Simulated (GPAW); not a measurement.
## Near-edge structure at the O K edge of IrO2 (P4_2/mnm)

How does the O K edge of IrO2 (P4_2/mnm) move when the bonds are compressed or stretched?

Calculated with GPAW 26.7.0; X-ray absorption from dipole matrix elements to empty bands, plane-wave PAW PBE, without spin-orbit coupling.

Most raw output is cut from this account.

## Step 1: The structure

The structure is tetragonal, space group P4_2/mnm (No. 136). The conventional cell has a = 4.505 Å, b = 4.505 Å, c = 3.159 Å, α = 90.00°, β = 90.00°, γ = 90.00°. Nearest to Ir lie 6 O at 1.96 to 2.00 Å. Nearest to O lie 3 Ir at 1.96 to 2.00 Å. Farther neighbours and most contacts between anions are not listed.

As a file:

```xyz
6
Lattice="4.5051 0.0000 0.0000 0.0000 4.5051 0.0000 0.0000 0.0000 3.1586" Properties=species:S:1:pos:R:3 pbc="T T T"
Ir    2.2525    2.2525    1.5793
Ir    0.0000    0.0000    0.0000
O     3.6388    0.8663    1.5793
O     3.1189    3.1189    0.0000
O     0.8663    3.6388    1.5793
O     1.3862    1.3862    0.0000
```

## Step 2: The field without a hole

The ground state comes first: it tells whether the system has a gap, which decides how the excited electron is treated.

The input, scf.py:

```python
import numpy as np
from ase import Atoms
from ase.parallel import parprint, paropen
from gpaw import GPAW, PW, FermiDirac, Mixer, MixerDif, setup_paths
from gpaw.test import gen
setup_paths.insert(0, '.')
gen('O', name='nch1s', xcname='PBE', corehole=(1, 0, 0), write_xml=True)
from gpaw.mpi import world
world.barrier()

atoms = Atoms('Ir2O4',
    cell=[[4.5051, 0, 0],
     [0, 4.5051, 0],
     [0, 0, 3.1586]],
    scaled_positions=[[0.5, 0.5, 0.5],
     [0, 0, 0],
     [0.8077, 0.1923, 0.5],
     [0.6923, 0.6923, 0],
     [0.1923, 0.8077, 0.5],
     [0.3077, 0.3077, 0]],
    pbc=True)
atoms.calc = calc = GPAW(legacy_gpaw=True, mode=PW(500, force_complex_dtype=True), xc='PBE', setups={2: 'nch1s'},
    kpts={'size': (6, 6, 8), 'gamma': True}, occupations=FermiDirac(0.05),
    charge=0, mixer=Mixer(0.1, 5, 50), maxiter=150,
    convergence={'density': 0.0001, 'eigenstates': 1e-6}, txt='scf.txt')
energy = atoms.get_potential_energy() + calc.get_reference_energy()
ef = calc.get_fermi_level()
out = dict(energy=energy, fermi=ef, forces=atoms.get_forces().tolist())
parprint(f'all-electron energy {energy:.4f} eV, Fermi level {ef:.4f} eV')
ev = np.array([[calc.get_eigenvalues(k, s) for k in range(len(calc.get_ibz_k_points()))] for s in range(calc.get_number_of_spins())])
out['homo'], out['lumo'], out['counts'] = ev[ev < ef].max(), ev[ev > ef].min(), sorted(set((ev < ef).sum((0, 2)).tolist()))
out['filled'] = (ev[:, 0] < ef).sum(1).tolist()
import json
with paropen('out.json', 'w') as f:
    json.dump(out, f)
```

On the command line:

```bash
OMP_NUM_THREADS=1 mpirun -n 4 gpaw python scf.py
```

Elapsed: 22 s, on 4 MPI ranks of Arm Neoverse V1, shared host; peak memory 0.21 GiB; 90 s of CPU time.

The mesh shows no gap, so the system is treated as a metal and the core electron is put at the Fermi level (neutral cell).

## Step 3: Supercell without a hole, the energy reference

The photon energy needs a difference of total energies, so the cell and mesh of the coming hole run are first run without a hole.

Edit scf.py of step 2 so:

```diff
@@ -10,15 +10,21 @@
 
-atoms = Atoms('Ir2O4',
-    cell=[[4.5051, 0, 0],
-     [0, 4.5051, 0],
-     [0, 0, 3.1586]],
-    scaled_positions=[[0.5, 0.5, 0.5],
+atoms = Atoms('Ir4O8',
+    cell=[[4.5051, 0, 3.1586],
+     [0, 4.5051, 3.1586],
+     [-4.5051, 0, 3.1586]],
+    scaled_positions=[[0.25, 0.5, 0.75],
+     [0.75, 0.5, 0.25],
      [0, 0, 0],
-     [0.8077, 0.1923, 0.5],
-     [0.6923, 0.6923, 0],
-     [0.1923, 0.8077, 0.5],
-     [0.3077, 0.3077, 0]],
+     [0.5, 0, 0.5],
+     [0.5577, 0.1923, 0.75],
+     [0.0577, 0.1923, 0.25],
+     [0, 0.6923, 0.3077],
+     [0.5, 0.6923, 0.8077],
+     [0.9423, 0.8077, 0.75],
+     [0.4423, 0.8077, 0.25],
+     [0, 0.3077, 0.6923],
+     [0.5, 0.3077, 0.1923]],
     pbc=True)
-atoms.calc = calc = GPAW(legacy_gpaw=True, mode=PW(500, force_complex_dtype=True), xc='PBE', setups={2: 'nch1s'},
-    kpts={'size': (6, 6, 8), 'gamma': True}, occupations=FermiDirac(0.05),
+atoms.calc = calc = GPAW(legacy_gpaw=True, mode=PW(500, force_complex_dtype=True), xc='PBE', setups={4: 'nch1s'},
+    kpts={'size': (5, 5, 5), 'gamma': True}, occupations=FermiDirac(0.1),
     charge=0, mixer=Mixer(0.1, 5, 50), maxiter=150,
```

It took 72 s on 4 MPI ranks; peak memory 0.3 GiB; 4.8 min of CPU time.

Reference energy: -1954351.709 eV with the cores included.

## Step 4: Spectrum with XCH, O atom 3

The holes are 5.5 Å apart. In GPAW the data set carries the hole's charge, so charge=0 means a charged cell and charge=-1 a neutral one. The excited electron is kept in the cell, where it fills the lowest empty states and screens the hole. After the field has converged, empty bands are computed with the density fixed and the dipole matrix elements are summed.

The absorber has 1 Ir at 1.96 Å and 2 Ir at 2.00 Å (distorted trigonal planar, site symmetry m2m).

The input, xas.py:

```python
import numpy as np
from ase import Atoms
from ase.parallel import parprint, paropen
from gpaw import GPAW, PW, FermiDirac, Mixer, MixerDif, setup_paths
from gpaw.test import gen
setup_paths.insert(0, '.')
gen('O', name='fch1s', xcname='PBE', corehole=(1, 0, 1), write_xml=True)
from gpaw.mpi import world
world.barrier()

atoms = Atoms('Ir4O8',
    cell=[[4.5051, 0, 3.1586],
     [0, 4.5051, 3.1586],
     [-4.5051, 0, 3.1586]],
    scaled_positions=[[0.25, 0.5, 0.75],
     [0.75, 0.5, 0.25],
     [0, 0, 0],
     [0.5, 0, 0.5],
     [0.5577, 0.1923, 0.75],
     [0.0577, 0.1923, 0.25],
     [0, 0.6923, 0.3077],
     [0.5, 0.6923, 0.8077],
     [0.9423, 0.8077, 0.75],
     [0.4423, 0.8077, 0.25],
     [0, 0.3077, 0.6923],
     [0.5, 0.3077, 0.1923]],
    pbc=True)
atoms.calc = calc = GPAW(legacy_gpaw=True, mode=PW(500, force_complex_dtype=True), xc='PBE', setups={4: 'fch1s'},
    kpts={'size': (5, 5, 5), 'gamma': True}, occupations=FermiDirac(0.1),
    charge=-1, mixer=Mixer(0.1, 5, 50), maxiter=150,
    convergence={'density': 0.0001, 'eigenstates': 1e-6}, txt='scf.txt')
energy = atoms.get_potential_energy() + calc.get_reference_energy()
ef = calc.get_fermi_level()
out = dict(energy=energy, fermi=ef, forces=atoms.get_forces().tolist())
parprint(f'all-electron energy {energy:.4f} eV, Fermi level {ef:.4f} eV')
ev = np.array([[calc.get_eigenvalues(k, s) for k in range(len(calc.get_ibz_k_points()))] for s in range(calc.get_number_of_spins())])
out['homo'], out['lumo'], out['counts'] = ev[ev < ef].max(), ev[ev > ef].min(), sorted(set((ev < ef).sum((0, 2)).tolist()))
out['filled'] = (ev[:, 0] < ef).sum(1).tolist()

from ase.units import Ha
from gpaw.xas import dipole_matrix_elements
nb = int(calc.get_number_of_electrons() / 2) + 99
top, nb = nb, nb + 8 + nb // 12
nscf = calc.fixed_density(kpts={'size': (7, 7, 7), 'gamma': True}, nbands=nb,
    convergence={'bands': top, 'eigenstates': 5e-3}, maxiter=60, txt='nscf.txt')
cell = atoms.cell.array
ops = [cell.T @ U.T @ np.linalg.inv(cell.T) for U in nscf.wfs.kd.symmetry.op_scc]
E = np.arange(-6, 34, 0.1)
fwhm = np.interp(E, [4, 25], [0.9, 3.5])
Y, X, zero, highest = 0, 0, 1e9, 1e9
for spin in range(nscf.get_number_of_spins()):
    wfs = nscf.wfs
    mine = wfs.bd.get_slice()  # this rank's bands
    A = dipole_matrix_elements(wfs.setups[4])
    eps = np.zeros((wfs.kd.nibzkpts, nb))
    d = np.zeros((3, A.shape[1], wfs.kd.nibzkpts, nb), complex)
    for kpt in wfs.kpt_u:
        if kpt.s == spin and 4 in kpt.P_ani:
            eps[kpt.k, mine] = kpt.eps_n * Ha
            d[:, :, kpt.k, mine] = (kpt.weight * wfs.nspins / 2) ** 0.5 * np.inner(A, kpt.P_ani[4])
    world.sum(eps)
    world.sum(d)
    T = np.einsum('amkn,bmkn->abkn', d, d.conj()).real
    T = sum(np.einsum('ai,ijkn,bj->abkn', R, T, R) for R in ops) / len(ops)
    empty = eps > ef
    zero, highest = min(zero, eps[empty].min()), min(highest, eps[:, top - 1].min())
    lines = [(eps, T, empty)] if spin == 0 else lines + [(eps, T, empty)]
for eps, T, empty in lines:
    f = np.einsum('aakn->akn', T).reshape(3, -1)
    x = eps.ravel() - zero
    w = np.interp(x, E, fwhm) / 2.35482
    g = np.exp(-0.5 * ((E[:, None] - x) / w) ** 2) / (w * (2 * np.pi) ** 0.5)
    Y = Y + (f * empty.ravel()) @ g.T
    X = X + (f * ~empty.ravel()) @ g.T
out.update(E=E.round(2).tolist(), xas=Y.tolist(), xes=X.tolist(), zero=zero, valid=highest - zero, nk=len(eps), nb=nb)
for i in range(0, len(E), 10):
    parprint(f'{E[i]:7.2f}', *(f'{v:10.3e}' for v in Y[:, i]))
import json
with paropen('out.json', 'w') as f:
    json.dump(out, f)
```

On the command line:

```bash
OMP_NUM_THREADS=1 mpirun -n 4 gpaw python xas.py
```

It took 6 min on 4 MPI ranks; peak memory 0.73 GiB.

The O K spectrum, O atom 3, excited-electron core hole (neutral cell) (energy from the lowest empty level; intensity scaled to a mean of 1 over the first 20 eV; polarised curves are means over the symmetry-equivalent atoms):

```tsv
E (eV)	isotropic	ε ⊥ c	ε ∥ c
-2.0	0.00	0.00	0.00
-1.5	0.00	0.00	0.00
-1.0	0.00	0.00	0.00
-0.5	0.04	0.06	0.01
0.0	0.19	0.25	0.08
0.5	0.36	0.37	0.32
1.0	0.82	0.54	1.38
1.5	1.55	0.95	2.75
2.0	2.02	1.44	3.19
2.5	2.62	1.86	4.14
3.0	2.73	2.09	4.01
3.5	1.82	1.83	1.79
4.0	0.90	1.02	0.65
4.5	0.42	0.47	0.31
5.0	0.25	0.30	0.15
5.5	0.20	0.22	0.17
6.0	0.26	0.24	0.29
6.5	0.40	0.38	0.45
7.0	0.63	0.60	0.69
7.5	0.97	0.91	1.07
8.0	1.39	1.27	1.63
8.5	1.73	1.52	2.15
9.0	1.82	1.55	2.37
9.5	1.70	1.41	2.28
10.0	1.53	1.27	2.07
10.5	1.38	1.17	1.80
11.0	1.25	1.13	1.47
11.5	1.15	1.17	1.13
12.0	1.15	1.30	0.85
12.5	1.20	1.48	0.64
13.0	1.22	1.57	0.51
13.5	1.15	1.50	0.44
14.0	1.02	1.32	0.40
14.5	0.86	1.10	0.39
15.0	0.72	0.89	0.39
15.5	0.61	0.71	0.41
16.0	0.54	0.58	0.45
16.5	0.49	0.48	0.50
17.0	0.46	0.41	0.56
17.5	0.44	0.35	0.60
18.0	0.42	0.33	0.61
18.5	0.42	0.33	0.59
19.0	0.43	0.38	0.55
19.5	0.47	0.45	0.50
20.0	0.52	0.55	0.46
20.5	0.58	0.65	0.42
21.0	0.63	0.74	0.41
21.5	0.67	0.80	0.41
22.0	0.69	0.82	0.42
22.5	0.69	0.81	0.45
23.0	0.67	0.77	0.48
23.5	0.66	0.72	0.53
24.0	0.66	0.69	0.58
24.5	0.67	0.68	0.64
25.0	0.69	0.68	0.69
25.5	0.71	0.70	0.73
26.0	0.72	0.71	0.75
26.5	0.73	0.70	0.78
27.0	0.72	0.68	0.80
27.5	0.72	0.66	0.84
28.0	0.71	0.63	0.88
28.5	0.72	0.61	0.93
29.0	0.73	0.61	0.98
29.5	0.75	0.61	1.03
30.0	0.78	0.63	1.09
30.5	0.82	0.65	1.16
31.0	0.86	0.68	1.22
31.5	0.91	0.72	1.28
32.0	0.95	0.78	1.31
```

Main maxima below 24 eV (height): 2.8 eV (2.84), 8.9 eV (1.83) and 12.8 eV (1.22). A K edge sees empty p states; the first features are O p mixed into the empty d states of the Ir neighbours, and the broad ones above probably into the cations' higher empty bands.

The total-energy difference is 538.74 eV. One term is added: -8.91 eV, since the hole is spin-paired here and a spin-polarised one costs that much less in the free atom (computed apart). The photon energy is then 529.83 eV. The functional leaves an error of a few eV in such absolute values.

## Step 5: Supercell without a hole, the energy reference

The cell changes for the next run, so it gets a reference energy of its own.

The cell differs from the one that the last finished run ended in (a 5.502 → 5.390 Å, b 5.502 → 5.390 Å, c 5.502 → 5.390 Å).

Edit scf.py of step 3 so:

```diff
@@ -11,5 +11,5 @@
 atoms = Atoms('Ir4O8',
-    cell=[[4.5051, 0, 3.1586],
-     [0, 4.5051, 3.1586],
-     [-4.5051, 0, 3.1586]],
+    cell=[[4.41313338, 0, 3.09412068],
+     [0, 4.41313338, 3.09412068],
+     [-4.41313338, 0, 3.09412068]],
     scaled_positions=[[0.25, 0.5, 0.75],
```

On the command line:

```bash
OMP_NUM_THREADS=1 mpirun -n 4 gpaw python scf.py
```

The job ended after 73 s (4 MPI ranks; peak memory 0.29 GiB).

Reference energy: -1954351.038 eV with the cores included.

## Step 6: Spectrum with XCH, O atom 3

Shorter bonds are expected to push antibonding states and scattering resonances up, and longer ones down; the cell is scaled to test that.

Changed against the first core-hole run: volume scale from 1 to 0.94.

Edit xas.py of step 4 so:

```diff
@@ -11,5 +11,5 @@
 atoms = Atoms('Ir4O8',
-    cell=[[4.5051, 0, 3.1586],
-     [0, 4.5051, 3.1586],
-     [-4.5051, 0, 3.1586]],
+    cell=[[4.41313338, 0, 3.09412068],
+     [0, 4.41313338, 3.09412068],
+     [-4.41313338, 0, 3.09412068]],
     scaled_positions=[[0.25, 0.5, 0.75],
@@ -41,3 +41,3 @@
 from gpaw.xas import dipole_matrix_elements
-nb = int(calc.get_number_of_electrons() / 2) + 99
+nb = int(calc.get_number_of_electrons() / 2) + 95
 top, nb = nb, nb + 8 + nb // 12
```

On the command line:

```bash
OMP_NUM_THREADS=1 mpirun -n 4 gpaw python xas.py
```

Elapsed: 5.4 min, on 4 MPI ranks; peak memory 0.68 GiB; 22 min of CPU time.

```tsv
E (eV)	first run	this run
-2.0	0.00	0.00
-1.0	0.00	0.00
0.0	0.19	0.19
1.0	0.82	0.44
2.0	2.02	1.76
3.0	2.73	2.80
4.0	0.90	1.49
5.0	0.25	0.37
6.0	0.26	0.24
7.0	0.63	0.50
8.0	1.39	1.19
9.0	1.82	1.73
10.0	1.53	1.54
11.0	1.25	1.44
12.0	1.15	1.26
13.0	1.22	1.18
14.0	1.02	1.06
15.0	0.72	0.79
16.0	0.54	0.56
17.0	0.46	0.46
18.0	0.42	0.42
19.0	0.43	0.42
20.0	0.52	0.47
21.0	0.63	0.57
22.0	0.69	0.66
23.0	0.67	0.67
24.0	0.66	0.65
25.0	0.69	0.65
26.0	0.72	0.69
27.0	0.72	0.71
28.0	0.71	0.69
29.0	0.73	0.68
30.0	0.78	0.70
31.0	0.86	0.76
32.0	0.95	0.85
```

The scaled spectrum changes by 17 % r.m.s. A shift of +0.4 eV leaves 7 %. The highest intensity below 16 eV goes from 2.8 eV (2.84) to 3.1 eV (2.81).

The photon energy of the zero moves by +0.26 eV.

## Step 7: Reference energy of the supercell

The cell differs from the one that the last finished run ended in (a 5.390 → 5.446 Å, b 5.390 → 5.446 Å, c 5.390 → 5.446 Å).

Edit scf.py of step 5 so:

```diff
@@ -11,5 +11,5 @@
 atoms = Atoms('Ir4O8',
-    cell=[[4.41313338, 0, 3.09412068],
-     [0, 4.41313338, 3.09412068],
-     [-4.41313338, 0, 3.09412068]],
+    cell=[[4.45959083, 0, 3.12669277],
+     [0, 4.45959083, 3.12669277],
+     [-4.45959083, 0, 3.12669277]],
     scaled_positions=[[0.25, 0.5, 0.75],
```

On the command line:

```bash
OMP_NUM_THREADS=1 mpirun -n 4 gpaw python scf.py
```

Elapsed: 69 s, on 4 MPI ranks; peak memory 0.3 GiB; 4.6 min of CPU time.

Reference energy: -1954351.494 eV with the cores included.

## Step 8: Spectrum with XCH, O atom 3

Changed against the first core-hole run: volume scale from 1 to 0.97.

Edit xas.py of step 6 so:

```diff
@@ -11,5 +11,5 @@
 atoms = Atoms('Ir4O8',
-    cell=[[4.41313338, 0, 3.09412068],
-     [0, 4.41313338, 3.09412068],
-     [-4.41313338, 0, 3.09412068]],
+    cell=[[4.45959083, 0, 3.12669277],
+     [0, 4.45959083, 3.12669277],
+     [-4.45959083, 0, 3.12669277]],
     scaled_positions=[[0.25, 0.5, 0.75],
@@ -41,3 +41,3 @@
 from gpaw.xas import dipole_matrix_elements
-nb = int(calc.get_number_of_electrons() / 2) + 95
+nb = int(calc.get_number_of_electrons() / 2) + 97
 top, nb = nb, nb + 8 + nb // 12
```

On the command line:

```bash
OMP_NUM_THREADS=1 mpirun -n 4 gpaw python xas.py
```

It took 6 min on 4 MPI ranks; peak memory 0.71 GiB; 24 min of CPU time.

```tsv
E (eV)	first run	this run
-2.0	0.00	0.00
-1.0	0.00	0.00
0.0	0.19	0.19
1.0	0.82	0.62
2.0	2.02	1.89
3.0	2.73	2.81
4.0	0.90	1.18
5.0	0.25	0.30
6.0	0.26	0.24
7.0	0.63	0.56
8.0	1.39	1.28
9.0	1.82	1.79
10.0	1.53	1.55
11.0	1.25	1.35
12.0	1.15	1.19
13.0	1.22	1.20
14.0	1.02	1.04
15.0	0.72	0.75
16.0	0.54	0.55
17.0	0.46	0.46
18.0	0.42	0.42
19.0	0.43	0.43
20.0	0.52	0.49
21.0	0.63	0.60
22.0	0.69	0.68
23.0	0.67	0.67
24.0	0.66	0.65
25.0	0.69	0.67
26.0	0.72	0.71
27.0	0.72	0.72
28.0	0.71	0.70
29.0	0.73	0.70
30.0	0.78	0.74
31.0	0.86	0.81
32.0	0.95	0.90
```

Against the first run the r.m.s. difference is 8 %. The highest intensity below 16 eV goes from 2.8 eV (2.84) to 2.9 eV (2.82).

The photon energy of the zero moves by +0.13 eV.

## Step 9: Supercell without a hole, the energy reference

The cell differs from the one that the last finished run ended in (a 5.446 → 5.557 Å, b 5.446 → 5.557 Å, c 5.446 → 5.557 Å).

Edit scf.py of step 7 so:

```diff
@@ -11,5 +11,5 @@
 atoms = Atoms('Ir4O8',
-    cell=[[4.45959083, 0, 3.12669277],
-     [0, 4.45959083, 3.12669277],
-     [-4.45959083, 0, 3.12669277]],
+    cell=[[4.54970785, 0, 3.1898753],
+     [0, 4.54970785, 3.1898753],
+     [-4.54970785, 0, 3.1898753]],
     scaled_positions=[[0.25, 0.5, 0.75],
```

On the command line:

```bash
OMP_NUM_THREADS=1 mpirun -n 4 gpaw python scf.py
```

It took 60 s on 4 MPI ranks; peak memory 0.3 GiB.

Reference energy: -1954351.729 eV with the cores included.

## Step 10: Spectrum with XCH, O atom 3

Changed against the first core-hole run: volume scale from 1 to 1.03.

Edit xas.py of step 8 so:

```diff
@@ -11,5 +11,5 @@
 atoms = Atoms('Ir4O8',
-    cell=[[4.45959083, 0, 3.12669277],
-     [0, 4.45959083, 3.12669277],
-     [-4.45959083, 0, 3.12669277]],
+    cell=[[4.54970785, 0, 3.1898753],
+     [0, 4.54970785, 3.1898753],
+     [-4.54970785, 0, 3.1898753]],
     scaled_positions=[[0.25, 0.5, 0.75],
@@ -41,3 +41,3 @@
 from gpaw.xas import dipole_matrix_elements
-nb = int(calc.get_number_of_electrons() / 2) + 97
+nb = int(calc.get_number_of_electrons() / 2) + 102
 top, nb = nb, nb + 8 + nb // 12
```

On the command line:

```bash
OMP_NUM_THREADS=1 mpirun -n 4 gpaw python xas.py
```

Elapsed: 6.2 min, on 4 MPI ranks; peak memory 0.74 GiB; 25 min of CPU time.

```tsv
E (eV)	first run	this run
-2.0	0.00	0.00
-1.0	0.00	0.00
0.0	0.19	0.20
1.0	0.82	1.03
2.0	2.02	2.15
3.0	2.73	2.56
4.0	0.90	0.69
5.0	0.25	0.21
6.0	0.26	0.29
7.0	0.63	0.71
8.0	1.39	1.50
9.0	1.82	1.83
10.0	1.53	1.48
11.0	1.25	1.14
12.0	1.15	1.15
13.0	1.22	1.23
14.0	1.02	0.99
15.0	0.72	0.70
16.0	0.54	0.53
17.0	0.46	0.45
18.0	0.42	0.42
19.0	0.43	0.44
20.0	0.52	0.54
21.0	0.63	0.66
22.0	0.69	0.70
23.0	0.67	0.67
24.0	0.66	0.67
25.0	0.69	0.71
26.0	0.72	0.74
27.0	0.72	0.73
28.0	0.71	0.73
29.0	0.73	0.76
30.0	0.78	0.83
31.0	0.86	0.91
32.0	0.95	1.00
```

Against the first run the r.m.s. difference is 8 %. The highest intensity below 16 eV goes from 2.8 eV (2.84) to 2.7 eV (2.85).

The photon energy of the zero moves by -0.13 eV.

## Step 11: Supercell without a hole, the energy reference

The cell differs from the one that the last finished run ended in (a 5.557 → 5.610 Å, b 5.557 → 5.610 Å, c 5.557 → 5.610 Å).

Edit scf.py of step 9 so:

```diff
@@ -11,5 +11,5 @@
 atoms = Atoms('Ir4O8',
-    cell=[[4.54970785, 0, 3.1898753],
-     [0, 4.54970785, 3.1898753],
-     [-4.54970785, 0, 3.1898753]],
+    cell=[[4.59345773, 0, 3.22054906],
+     [0, 4.59345773, 3.22054906],
+     [-4.59345773, 0, 3.22054906]],
     scaled_positions=[[0.25, 0.5, 0.75],
```

On the command line:

```bash
OMP_NUM_THREADS=1 mpirun -n 4 gpaw python scf.py
```

It took 60 s on 4 MPI ranks; peak memory 0.3 GiB.

Reference energy: -1954351.552 eV with the cores included.

(Continued in part 2 of 2.)

[Logs are printed without paths, hosts, clocks, repeated set-up lines and the standing remarks that a program may print on its own settings, such as how far it seeks lower states.]

[Hosts, paths, dates, database ids (printed as entryN), source tags and the programs' standing remarks are cut or masked in the printed files.]

[Lists of maxima count a maximum above −3 eV only where it reaches 4 % of the highest in the window and stands out from its surroundings by 2 % of it (1.5 % where it reaches 55 %); shoulders and weaker maxima are passed over, and of the rest the first, up to two pre-edge ones and the few strongest are named.]
